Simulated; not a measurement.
# Lattice dynamics of TaC (Fm-3m)

Wanted: phonon frequencies of TaC (Fm-3m) and what follows from them.

Main program and level: unnamed code; DFT PBEsol, scalar-relativistic, plane waves, PAW.

The database entry behind the starting cell differs from later determinations by our own check (0.1 to 0.3 % short, probably kX units), so it need not match the best structure at ambient conditions.

**1. Starting point**

Symmetry: Fm-3m, No. 225, cubic system. Conventional cell: a = 4.446 Å, b = 4.446 Å, c = 4.446 Å, α = 90.00°, β = 90.00°, γ = 90.00°. Ta has 6 C at 2.22 Å nearest. Nearest to C lie 6 Ta at 2.22 Å. Farther neighbours are not listed.

Coordinates:

```cif
data_structure
_symmetry_space_group_name_H-M 'Fm-3m'
_symmetry_Int_Tables_number 225
_cell_length_a 4.4460
_cell_length_b 4.4460
_cell_length_c 4.4460
_cell_angle_alpha 90.000
_cell_angle_beta 90.000
_cell_angle_gamma 90.000
_cell_volume 87.88
loop_
_atom_site_label
_atom_site_type_symbol
_atom_site_symmetry_multiplicity
_atom_site_Wyckoff_symbol
_atom_site_fract_x
_atom_site_fract_y
_atom_site_fract_z
_atom_site_occupancy
Ta1 Ta 4 a 0.00000 0.00000 0.00000 1
C1 C 4 b 0.50000 0.00000 0.00000 1
```

**2. Bringing the structure to rest**

The cell and atoms are relaxed, since residual forces and stress would shift the frequencies.

input.yaml reads:

```yaml
crystal:
  lattice:
    - [0.0, 2.223, 2.223]
    - [2.223, 0.0, 2.223]
    - [2.223, 2.223, 0.0]
  atoms:
    - { symbol: Ta, position: [0.0, 0.0, 0.0] }
    - { symbol: C, position: [0.5, 0.5, 0.5] }
kpoints:
  mp_grid: { grid: [14, 14, 14] }
hamiltonian:
  xc: pbesol
scf:
  occupations: { method: gaussian, width: 0.1 }
output:
  forces: true
  stress: true
  eigenvalues: true
  write_density: true
  write_potential: true
  elf: true
  volumetric_format: npy
relax:
  adjacent_minimum: "off"
  f_tol: 0.005
  max_steps: 80
  cell: { stress_tol: 0.05 }
```

The run is started by

```console
dft run input.yaml --threads 4 --pin off --max-ram 7168MiB --backend cpu --events-out ev --progress --plain --runs-dir out
```

Numbers of over 12 decimals in the logs are rounded to 6 here.

The log of the run:

```text
Engine: dft, aarch64-unknown-linux-gnu
Pseudopotentials: kind: paw
Pseudopotential: Ta, paw, valence charge 13, recommended cutoff 420 eV (normal), Ta.paw
Pseudopotential: C, paw, valence charge 4, recommended cutoff 420 eV (normal), C.paw
Functional definition: PBEsol
  exchange = pbesol_x
  correlation = pbesol_c
Crystal: 2 atoms, lattice volume = 21.971 Å³
Basis set: ecut = 420 eV, 411 PW (Γ), exchange–correlation on 48×48×48 points (8 copies of the dense FFT grid, shifted against one another)
Bands: 13, of which v1, the nominal top of the filled ones, is band 9 counted from 1 (8 counted from 0)
Symmetry: 48 space group operations
Space group: Fm-3m (ITA 225), of the structure as read, at distance tolerance 2.8e-5 Å
k-points: 104 of 2744
Non-local potential: Ta, projectors of the file, l = 0: 3, l = 1: 2, l = 2: 2, l = 3: 1
Non-local potential: C, projectors of the file, l = 0: 2, l = 1: 2, l = 2: 1
PAW form: soft (Blöchl's): semilocal exchange-correlation on the pseudo side does not see the compensation charge
PAW frozen core: Ta, regenerated for the run's functional, and the local potential with it (the file was generated under x = pbe(κ = 0.804, μ = 0.219515), c = pbe(β = 0.066725))
PAW frozen core: C, regenerated for the run's functional, and the local potential with it (the file was generated under x = pbe(κ = 0.804, μ = 0.219515), c = pbe(β = 0.066725))
PAW one-centre angular grid: Ta, 590 points (default); XC on 64 Gauss nodes
PAW one-centre angular grid: C, 110 points (default); XC on 64 Gauss nodes
Initial density: superposition of atomic densities (neutral atoms: chi_scale 0, normalization atom), corrected by the library's trained network
Initial wavefunctions: pseudopotential atomic-orbital guess
Functional: x = pbesol(κ = 0.804, μ = 0.123457), c = pbesol(β = 0.046)
SCF iter   1: F=—  HF=-10054.546556 eV  |F-HF|=—  |Δ(HF+E_count)|=         —  Δρ=9.46e-3  dr2=2.39e-2  ethr=1.77e-3  ⟨swp⟩=5.4  Hψ=7033  notcnv=0
preconditioner: auto → none  [metal: Δε(μ)=0.066 eV  Ē_g=10.336 eV  σ=0.100 eV  W_gap=0.36  n_scr=8 (ndim 8)  ℏωp=23.8 eV  f_vac=0.000  D(μ)=0.81/eV (n_scr^D=8)  sad-step TF]
SCF iter   2: F=—  HF=-10054.543392 eV  |F-HF|=—  |Δ(HF+E_count)|=   3.16e-3  Δρ=6.22e-3  dr2=1.09e-2  ethr=1.41e-4  ⟨swp⟩=1.0  Hψ=2184  notcnv=0
SCF iter   3: F=—  HF=-10054.540832 eV  |F-HF|=—  |Δ(HF+E_count)|=   2.56e-3  Δρ=6.59e-4  dr2=5.06e-5  ethr=6.42e-5  ⟨swp⟩=2.1  Hψ=1671  notcnv=0
SCF iter   4: F=—  HF=-10054.540806 eV  |F-HF|=—  |Δ(HF+E_count)|=   2.63e-5  Δρ=1.44e-4  dr2=2.36e-6  ethr=2.98e-7  ⟨swp⟩=2.5  Hψ=2242  notcnv=0
iter 5 did not close the SCF: its close was put off for the readings that it lacked (scf_convergence_deferred on its scf_iter line)
SCF iter   5: F=-10054.540805 eV  HF=-10054.540805 eV  |F-HF|=3.58e-8  |Δ(HF+E_count)|=   6.06e-7  Δρ=1.73e-5  dr2=4.93e-8  ethr=1.39e-8  ⟨swp⟩=2.3  Hψ=1789  notcnv=0
SCF iter   6: F=-10054.540805 eV  HF=-10054.540805 eV  |F-HF|=2.26e-10  |Δ(HF+E_count)|=   1.23e-8  Δρ=2.54e-6  dr2=4.67e-10  ethr=2.90e-10  ⟨swp⟩=6.9  Hψ=7667  notcnv=0
SCF 1 converged in 6 iterations: F = -10054.540805 eV  dr2 = 4.67e-10
  greatest PAW one-centre occupation: 1.000 electrons in one spin orbital (limit 2), on the Ta atom at site 0 (counted from 0), in its partial waves of l = 0
relax step   1: F+E_penalty+E_count = -10054.54080499 eV  Δ(F+E_penalty+E_count) = +0.000e0 eV  max|allowed force component| = 4.503e-30 eV/Å  Δτ_max = 0.0000 Å  P = -1.413 GPa  Ω = 21.971 Å³  (6 SCF iters, dr2 threshold 1.00e-7 eV, accepted)
Crystal: 2 atoms, lattice volume = 21.828 Å³
Initial density: handed on by an earlier stage of this run
Initial wavefunctions: those handed on with the density
iter 1 solved again at ethr=2.53e-6 eV; its pass at ethr=3.10e-3 eV (dr2=4.31e-4 eV) is discarded
SCF iter   1: F=—  HF=-10054.541441 eV  |F-HF|=—  |Δ(HF+E_count)|=         —  Δρ=1.29e-3  dr2=4.27e-4  ethr=2.53e-6  ⟨swp⟩=2.2  Hψ=8311  notcnv=0
preconditioner: auto → none  [metal: Δε(μ)=0.056 eV  Ē_g=10.439 eV  σ=0.100 eV  W_gap=0.30  n_scr=8 (ndim 8)  ℏωp=23.8 eV  f_vac=0.000  D(μ)=0.89/eV (n_scr^D=8)]
SCF iter   2: F=—  HF=-10054.541347 eV  |F-HF|=—  |Δ(HF+E_count)|=   9.35e-5  Δρ=4.13e-4  dr2=4.76e-5  ethr=2.51e-6  ⟨swp⟩=2.1  Hψ=1602  notcnv=0
SCF iter   3: F=—  HF=-10054.541340 eV  |F-HF|=—  |Δ(HF+E_count)|=   7.56e-6  Δρ=6.77e-5  dr2=9.58e-7  ethr=2.80e-7  ⟨swp⟩=2.0  Hψ=1575  notcnv=0
iter 4 did not close the SCF: its close was put off for the readings that it lacked (scf_convergence_deferred on its scf_iter line)
SCF iter   4: F=-10054.541340 eV  HF=-10054.541340 eV  |F-HF|=8.14e-9  |Δ(HF+E_count)|=   1.39e-7  Δρ=1.12e-5  dr2=1.96e-8  ethr=5.63e-9  ⟨swp⟩=2.1  Hψ=1758  notcnv=0
iter 5 did not close the SCF: its close was put off for the readings that it lacked (scf_convergence_deferred on its scf_iter line)
SCF iter   5: F=-10054.541340 eV  HF=-10054.541340 eV  |F-HF|=3.53e-10  |Δ(HF+E_count)|=   4.93e-9  Δρ=1.65e-6  dr2=5.58e-10  ethr=1.16e-10  ⟨swp⟩=2.2  Hψ=2073  notcnv=0
SCF iter   6: F=-10054.541340 eV  HF=-10054.541340 eV  |F-HF|=2.55e-11  |Δ(HF+E_count)|=  3.27e-11  Δρ=3.78e-7  dr2=2.72e-11  ethr=3.28e-12  ⟨swp⟩=4.5  Hψ=6219  notcnv=0
SCF 2 converged in 6 iterations: F = -10054.541340 eV  dr2 = 2.72e-11
relax step   2: F+E_penalty+E_count = -10054.54133970 eV  Δ(F+E_penalty+E_count) = -5.347e-4 eV  max|allowed force component| = 4.536e-30 eV/Å  Δτ_max = 0.0000 Å  P = +0.831 GPa  Ω = 21.828 Å³  energy of the carried Pulay correction = +2.704e-4 eV  (6 SCF iters, dr2 threshold 2.00e-7 eV, accepted)
Crystal: 2 atoms, lattice volume = 21.881 Å³
iter 1 solved again at ethr=3.50e-7 eV; its pass at ethr=3.10e-3 eV (dr2=5.95e-5 eV) is discarded
SCF iter   1: F=—  HF=-10054.541389 eV  |F-HF|=—  |Δ(HF+E_count)|=         —  Δρ=4.77e-4  dr2=5.88e-5  ethr=3.50e-7  ⟨swp⟩=2.3  Hψ=8338  notcnv=0
preconditioner: auto → none  [metal: Δε(μ)=0.060 eV  Ē_g=10.411 eV  σ=0.100 eV  W_gap=0.32  n_scr=8 (ndim 8)  ℏωp=23.8 eV  f_vac=0.000  D(μ)=0.88/eV (n_scr^D=8)]
SCF iter   2: F=—  HF=-10054.541377 eV  |F-HF|=—  |Δ(HF+E_count)|=   1.26e-5  Δρ=1.53e-4  dr2=6.51e-6  ethr=3.46e-7  ⟨swp⟩=2.1  Hψ=1593  notcnv=0
iter 3 did not close the SCF: its close was put off for the readings that it lacked (scf_convergence_deferred on its scf_iter line)
SCF iter   3: F=-10054.541375 eV  HF=-10054.541375 eV  |F-HF|=7.52e-8  |Δ(HF+E_count)|=   1.63e-6  Δρ=2.52e-5  dr2=1.34e-7  ethr=3.83e-8  ⟨swp⟩=2.0  Hψ=1573  notcnv=0
iter 4 did not close the SCF: its close was put off for the readings that it lacked (scf_convergence_deferred on its scf_iter line)
SCF iter   4: F=-10054.541375 eV  HF=-10054.541375 eV  |F-HF|=1.08e-9  |Δ(HF+E_count)|=   1.94e-8  Δρ=4.14e-6  dr2=2.68e-9  ethr=7.90e-10  ⟨swp⟩=2.1  Hψ=1748  notcnv=0
iter 5 did not close the SCF: its close was put off for the readings that it lacked (scf_convergence_deferred on its scf_iter line)
SCF iter   5: F=-10054.541375 eV  HF=-10054.541375 eV  |F-HF|=3.82e-11  |Δ(HF+E_count)|=  5.62e-10  Δρ=5.86e-7  dr2=7.21e-11  ethr=1.58e-11  ⟨swp⟩=2.2  Hψ=2066  notcnv=0
SCF iter   6: F=-10054.541375 eV  HF=-10054.541375 eV  |F-HF|=5.46e-12  |Δ(HF+E_count)|=  3.64e-12  Δρ=1.38e-7  dr2=3.65e-12  ethr=1.00e-12  ⟨swp⟩=4.5  Hψ=5798  notcnv=0
SCF 3 converged in 6 iterations: F = -10054.541375 eV  dr2 = 3.65e-12
relax step   3: F+E_penalty+E_count = -10054.54137494 eV  Δ(F+E_penalty+E_count) = -3.525e-5 eV  max|allowed force component| = 1.118e-29 eV/Å  Δτ_max = 0.0000 Å  P = -0.005 GPa  Ω = 21.881 Å³  energy of the carried Pulay correction = +1.705e-4 eV  (6 SCF iters, dr2 threshold 2.00e-7 eV, accepted)
Initial wavefunctions: pseudopotential atomic-orbital guess (no wavefunctions were taken with the density)
iter 1 solved again at ethr=6.18e-8 eV; its pass at ethr=3.10e-3 eV (dr2=1.05e-5 eV) is discarded
SCF iter   1: F=—  HF=-10054.541238 eV  |F-HF|=—  |Δ(HF+E_count)|=         —  Δρ=1.41e-5  dr2=8.57e-9  ethr=6.18e-8  ⟨swp⟩=3.2  Hψ=10739  notcnv=0
preconditioner: auto → none  [metal: Δε(μ)=0.059 eV  Ē_g=10.413 eV  σ=0.100 eV  W_gap=0.31  n_scr=8 (ndim 8)  ℏωp=23.8 eV  f_vac=0.000  D(μ)=0.88/eV (n_scr^D=8)]
SCF iter   2: F=—  HF=-10054.541238 eV  |F-HF|=—  |Δ(HF+E_count)|=   8.37e-8  Δρ=6.83e-6  dr2=1.28e-9  ethr=5.04e-11  ⟨swp⟩=2.2  Hψ=2079  notcnv=0
SCF iter   3: F=—  HF=-10054.541238 eV  |F-HF|=—  |Δ(HF+E_count)|=   1.51e-9  Δρ=1.14e-6  dr2=3.55e-11  ethr=7.55e-12  ⟨swp⟩=2.0  Hψ=1897  notcnv=0
iter 4 did not close the SCF: its close was put off for the readings that it lacked (scf_convergence_deferred on its scf_iter line)
SCF iter   4: F=-10054.541238 eV  HF=-10054.541238 eV  |F-HF|=1.82e-12  |Δ(HF+E_count)|=  5.82e-11  Δρ=9.21e-8  dr2=6.85e-13  ethr=1.00e-12  ⟨swp⟩=1.0  Hψ=1352  notcnv=0
iter 5 did not close the SCF: its close was put off for the readings that it lacked (scf_convergence_deferred on its scf_iter line)
SCF iter   5: F=-10054.541238 eV  HF=-10054.541238 eV  |F-HF|=3.64e-12  |Δ(HF+E_count)|=  3.64e-12  Δρ=1.38e-8  dr2=3.72e-14  ethr=1.00e-12  ⟨swp⟩=1.0  Hψ=1352  notcnv=0
iter 6 did not close the SCF: its close was put off for the readings that it lacked (scf_convergence_deferred on its scf_iter line)
SCF iter   6: F=-10054.541238 eV  HF=-10054.541238 eV  |F-HF|=3.64e-12  |Δ(HF+E_count)|=  3.64e-12  Δρ=1.94e-9  dr2=9.60e-16  ethr=1.00e-12  ⟨swp⟩=1.0  Hψ=1352  notcnv=0
iter 7 did not close the SCF: its close was put off for the readings that it lacked (scf_convergence_deferred on its scf_iter line)
SCF iter   7: F=-10054.541238 eV  HF=-10054.541238 eV  |F-HF|=7.28e-12  |Δ(HF+E_count)|=  3.64e-12  Δρ=5.05e-10  dr2=5.83e-17  ethr=1.00e-12  ⟨swp⟩=1.0  Hψ=1352  notcnv=0
SCF iter   8: F=-10054.541238 eV  HF=-10054.541238 eV  |F-HF|=1.82e-12  |Δ(HF+E_count)|=  1.82e-12  Δρ=8.77e-11  dr2=1.81e-18  ethr=1.00e-12  ⟨swp⟩=2.0  Hψ=3388  notcnv=0
SCF 4 converged in 8 iterations: F = -10054.541238 eV  dr2 = 1.81e-18
relax step   4: F+E_penalty+E_count = -10054.54123795 eV  Δ(F+E_penalty+E_count) = +1.370e-4 eV  max|allowed force component| = 1.078e-29 eV/Å  Δτ_max = 0.0000 Å  P = -0.015 GPa  Ω = 21.881 Å³  stress off target by 1.47e-2 GPa  SCF on the basis re-selected at this cell (its energy is not comparable with the rows above)  (8 SCF iters)
basis re-selected at this cell: Δ(F+E_penalty+E_count) = +1.370e-4 eV, ΔP = -0.009 GPa vs the last step (what re-selecting the basis moved, of the pressure what is left beyond the Pulay correction that the steps carried, after the strain that the cell walked since its last selection, with what the two solves' SCF thresholds leave and, on support functions, any second-order correction that the steps lacked; it is no m [...]
SCF converged after 8 iterations
Free energy (F): -10054.541238 eV
Harris-Foulkes:  -10054.541238 eV  (|F-HF|=1.82e-12)
Internal energy: -10054.536838 eV  (E = F + TS)
E sigma→0 (E₀):  -10054.539038 eV
Entropy (-TS):   -0.004400 eV (-2.200 meV/atom)
Fermi energy:    20.158502 eV
--- Per-component energies (eV) ---
  E_band       = -62.618372
  E_kinetic    = 457.417146
  E_local      = -548.584426  (includes V_loc(G=0)·N_el)
  E_nonlocal   = 43.881438
  E_hartree    = 186.293176
  E_xc         = -266.507034
  E_vxc        = -265.514581  (∫ρ·V_xc dr)
  E_paw        = -8368.043906  (= ΣΔE_a)
  E_vpaw       = -122.404434  (= ΣTr[D̂ρ^β])
  E_aug_tail   = 0.000131  (compensation charges beyond the density's cutoff)
  E_ewald      = -1559.228111
  E_core_change = 0.234747  (= ΣΔE_core)
  E_smearing   = -0.004400  (= −TS)
  E_closure    = 0.000000  (closes the sum)
  Σ components = -10054.541238   (vs F -10054.541238, Δ=0.00e0)
--- Forces (eV/Å), atoms counted from 1 ---
  atom   1  Ta    -0.00000000     0.00000000    -0.00000000
  atom   2  C      0.00000000    -0.00000000     0.00000000
  max |Σ_I F_I| component: 9.99e-30 eV/Å
--- Stress (GPa, compression-positive) ---
       -0.014687      -0.000000      -0.000000
       -0.000000      -0.014687       0.000000
       -0.000000      -0.000000      -0.014687
  P = ⅓ Tr σ = -0.0147 GPa (-0.147 kbar)
--- Band table (eV; the first three rows and the last of 104) ---
  k-point 0: bands = [... 5 lower, 18.7157, 18.7157, 18.7157, 19.6203, 19.6203, 19.6203, 20.7488, 20.7488]
  k-point 1: bands = [... 5 lower, 17.9861, 18.3696, 18.3696, 19.2210, 19.2210, 20.0441, 21.7835, 21.7835]
  k-point 2: bands = [... 5 lower, 16.7700, 17.3381, 17.3381, 19.5094, 19.5094, 20.4977, 23.3765, 23.3765]
  k-point 103: bands = [... 5 lower, 14.8953, 15.0457, 15.1026, 21.0421, 22.3763, 24.2770, 25.0516, 26.6722]
--- Relaxed structure (3 steps of the walk, 3 accepted, 1 SCFs on fresh bases) ---
  F+E_penalty+E_count = -10054.54123795 eV   max|allowed force component| = 1.078e-29 eV/Å   (the final SCF, on the basis selected at the relaxed cell)
  cell:  # Å, volume = 21.8810 Å³
    - [0, 2.219963, 2.219963]
    - [2.219963, 0, 2.219963]
    - [2.219963, 2.219963, 0]
  atoms:
    - { symbol: Ta, position: [0, 0, 0] }
    - { symbol: C, position: [0.500000, 0.500000, 0.500000] }
```

It took 2.5 s on 4 threads of Arm Neoverse V2, shared host; peak memory 0.33 GiB.

Step by step:

| step | energy less that of the first step (eV) | largest force component (eV/Å) | pressure (GPa) | volume (Å³) |
| --- | --- | --- | --- | --- |
| 1 | 0.0000 | 0.0000 | -1.41 | 21.97 |
| 2 | -0.0005 | 0.0000 | 0.83 | 21.83 |
| 3 | -0.0006 | 0.0000 | -0.01 | 21.88 |
| 4* | -0.0004 | 0.0000 | -0.01 | 21.88 |

Relaxation steps marked * repeat the geometry before them on a plane-wave basis chosen anew for their cell, so energy and pressure can jump there.

Forces are held to the 48 operations that the run works with; a distortion that breaks them can't arise in this run.

| conventional cell, symmetrised | before | after | change |
| --- | --- | --- | --- |
| a (Å) | 4.446 | 4.440 | -0.1 % |
| b (Å) | 4.446 | 4.440 | -0.1 % |
| c (Å) | 4.446 | 4.440 | -0.1 % |
| volume (Å³/atom) | 10.99 | 10.94 | -0.4 % |

The relaxed structure:

```xyz
2
Lattice="0.0000 2.2200 2.2200 2.2200 0.0000 2.2200 2.2200 2.2200 0.0000" Properties=species:S:1:pos:R:3 pbc="T T T"
Ta    0.0000    0.0000    0.0000
C     2.2200    2.2200    2.2200
```

Numbers from this step:

| Property | Result |
| --- | --- |
| pressure | -0.01469 GPa |
| volume per atom | 10.94 Å³ |
| gap on the k-mesh | 0 eV |

Valence density in the ac plane of the conventional cell at fractional y = 0.000, with atoms of Ta and C within 0.2 Å of it. It is the smooth field of the valence electrons, not physical close to the nuclei.

Values in e/Å³, 14 rows by 14 columns, each cell a mean:
```
4.2 4.2 2.1 0.6 0.6 1.2 1.7 1.7 1.5 0.9 0.5 1.1 3.3 4.4
3.6 2.6 1.0 0.4 0.5 0.8 1.2 1.3 1.0 0.6 0.4 0.6 1.8 3.3
1.3 0.8 0.4 0.3 0.3 0.5 0.6 0.7 0.6 0.4 0.3 0.3 0.6 1.1
0.6 0.5 0.3 0.3 0.3 0.4 0.6 0.7 0.5 0.3 0.3 0.3 0.4 0.5
0.9 0.7 0.5 0.3 0.4 1.0 2.1 2.4 1.6 0.6 0.3 0.4 0.6 0.9
1.6 1.3 0.7 0.5 0.8 2.6 4.2 4.4 3.6 1.6 0.5 0.6 1.0 1.5
1.7 1.6 0.9 0.6 1.3 3.6 4.2 3.6 4.4 2.4 0.7 0.7 1.3 1.7
1.7 1.5 0.9 0.5 1.1 3.3 4.4 4.2 4.2 2.1 0.6 0.6 1.2 1.7
1.3 1.0 0.6 0.4 0.6 1.8 3.3 3.6 2.6 1.0 0.4 0.5 0.8 1.2
0.7 0.6 0.4 0.3 0.3 0.6 1.1 1.3 0.8 0.4 0.3 0.3 0.5 0.6
0.7 0.5 0.3 0.3 0.3 0.4 0.5 0.6 0.5 0.3 0.3 0.3 0.4 0.6
2.4 1.6 0.6 0.3 0.4 0.6 0.9 0.9 0.7 0.5 0.3 0.4 1.0 2.1
4.4 3.6 1.6 0.5 0.6 1.0 1.5 1.6 1.3 0.7 0.5 0.8 2.6 4.2
3.6 4.4 2.4 0.7 0.7 1.3 1.7 1.7 1.6 0.9 0.6 1.3 3.6 4.2
```
Columns run along a (4.4 Å), rows up along c (4.4 Å), edges of the conventional cell, whose origin can differ from the input's. Atoms in or near the plane, at fractional coordinates: Ta at (0.00, 0.00), Ta at (0.50, 0.50), C at (0.50, 0.00), C at (0.00, 0.50).

Electrostatic potential energy in the ac plane of the conventional cell at fractional y = 0.000, with atoms of Ta and C within 0.2 Å of it. With pseudopotentials it is smooth inside the atoms' cores, unlike the true potential.

Ten even steps from '0' (-65 eV) to '9' (19 eV), each cell a mean:
```
02689721489741
35799976899864
77999999999987
99999988899999
89999765689998
36997521368984
03897300158961
14897410268972
68998643579997
99999877799999
88999999999998
56899988999976
13689843699752
01589610389730
```
Columns run along a (4.4 Å; values clipped at the 3rd and 97th percentile), rows up along c (4.4 Å), edges of the conventional cell, whose origin can differ from the input's. Atoms in or near the plane, at fractional coordinates: Ta at (0.00, 0.00), Ta at (0.50, 0.50), C at (0.50, 0.00), C at (0.00, 0.50).

ELF in the ac plane of the conventional cell at fractional y = 0.000, with atoms of Ta and C within 0.2 Å of it. It is the smooth field of the valence electrons, not physical close to the nuclei.

Values, 14 rows by 14 columns, each cell a mean:
```
0.33 0.64 0.57 0.26 0.59 0.72 0.40 0.29 0.62 0.73 0.37 0.36 0.67 0.45
0.68 0.66 0.37 0.23 0.55 0.75 0.72 0.70 0.76 0.69 0.36 0.25 0.54 0.67
0.39 0.30 0.18 0.24 0.43 0.55 0.59 0.59 0.57 0.49 0.32 0.19 0.25 0.36
0.37 0.37 0.35 0.30 0.24 0.23 0.26 0.27 0.25 0.23 0.26 0.32 0.36 0.37
0.72 0.72 0.62 0.35 0.18 0.37 0.57 0.59 0.49 0.26 0.23 0.49 0.69 0.73
0.52 0.69 0.72 0.37 0.30 0.66 0.64 0.56 0.67 0.49 0.25 0.57 0.76 0.62
0.12 0.52 0.72 0.37 0.39 0.68 0.33 0.15 0.56 0.59 0.27 0.59 0.70 0.29
0.29 0.62 0.73 0.37 0.36 0.67 0.45 0.33 0.64 0.57 0.26 0.59 0.72 0.40
0.70 0.76 0.69 0.36 0.25 0.54 0.67 0.68 0.66 0.37 0.23 0.55 0.75 0.72
0.59 0.57 0.49 0.32 0.19 0.25 0.36 0.39 0.30 0.18 0.24 0.43 0.55 0.59
0.27 0.25 0.23 0.26 0.32 0.36 0.37 0.37 0.37 0.35 0.30 0.24 0.23 0.26
0.59 0.49 0.26 0.23 0.49 0.69 0.73 0.72 0.72 0.62 0.35 0.18 0.37 0.57
0.56 0.67 0.49 0.25 0.57 0.76 0.62 0.52 0.69 0.72 0.37 0.30 0.66 0.64
0.15 0.56 0.59 0.27 0.59 0.70 0.29 0.12 0.52 0.72 0.37 0.39 0.68 0.33
```
Columns run along a (4.4 Å), rows up along c (4.4 Å), edges of the conventional cell, whose origin can differ from the input's. Atoms in or near the plane, at fractional coordinates: Ta at (0.00, 0.00), Ta at (0.50, 0.50), C at (0.50, 0.00), C at (0.00, 0.50).

In this step the volume went from 10.99 to 10.94 Å³/atom.

**3. Tight relaxation**

Phonons need a cell at rest on their own settings, so the relaxation is repeated with tight tolerances on forces and stress on the k mesh and occupations of the first response run.

input.yaml reads:

```yaml
crystal:
  lattice:
    - [0.0, 2.2199631269, 2.2199631269]
    - [2.2199631269, 0.0, 2.2199631269]
    - [2.2199631269, 2.2199631269, 0.0]
  atoms:
    - { symbol: Ta, position: [0.0, 0.0, 0.0] }
    - { symbol: C, position: [0.5, 0.5, 0.5] }
kpoints:
  mp_grid: { grid: [16, 16, 16] }
hamiltonian:
  xc: pbesol
scf:
  occupations: { method: methfessel_paxton, width: 0.15 }
output:
  forces: true
  stress: true
  eigenvalues: true
relax:
  adjacent_minimum: "off"
  f_tol: 0.001
  max_steps: 60
  cell: { stress_tol: 0.01 }
```

The log of the run:

```text
[...]
Crystal: 2 atoms, lattice volume = 21.881 Å³
Basis set: ecut = 420 eV, 411 PW (Γ), exchange–correlation on 48×48×48 points (8 copies of the dense FFT grid, shifted against one another)
Bands: 13, of which v1, the nominal top of the filled ones, is band 9 counted from 1 (8 counted from 0)
Symmetry: 48 space group operations
[...]
k-points: 145 of 4096
[...]
k-point 144: bands = [... 5 lower, 14.7583, 15.0638, 15.0638, 21.7275, 21.7275, 24.2756, 25.1317, 26.6266]
--- Relaxed structure (3 steps of the walk, 3 accepted, 1 SCFs on fresh bases) ---
[...]
cell:  # Å, volume = 21.8762 Å³
    - [0, 2.219802, 2.219802]
    - [2.219802, 0, 2.219802]
    - [2.219802, 2.219802, 0]
  atoms:
    - { symbol: Ta, position: [0, 0, 0] }
    - { symbol: C, position: [0.500000, 0.500000, 0.500000] }
[key lines of the parts left out:]
SCF converged after 4 iterations
Free energy (F): -10054.547846 eV
Fermi energy:    20.046333 eV
P = ⅓ Tr σ = -0.0000 GPa (-0.000 kbar)
```

Wall time 2.7 s (4 threads); peak memory 0.34 GiB; 9.2 s of CPU time.

Little changed from the start: no atom moved by 0.005 Å and no cell edge by 0.1 %.

This step gave:

| Property | Result |
| --- | --- |
| pressure | -4.60e-5 GPa |

The forces vanish by symmetry and the pressure is 0.000 GPa, within the tolerances set. The cell now holds 10.94 Å³/atom.

(Continued in part 2 of 2.)

[Logs are printed without paths, hosts, clocks, repeated set-up lines and the standing remarks that a program may print on its own settings, such as how far it seeks lower states.]

[Hosts, paths, dates, database ids (printed as entryN), source tags and the programs' standing remarks are cut or masked in the printed files.]
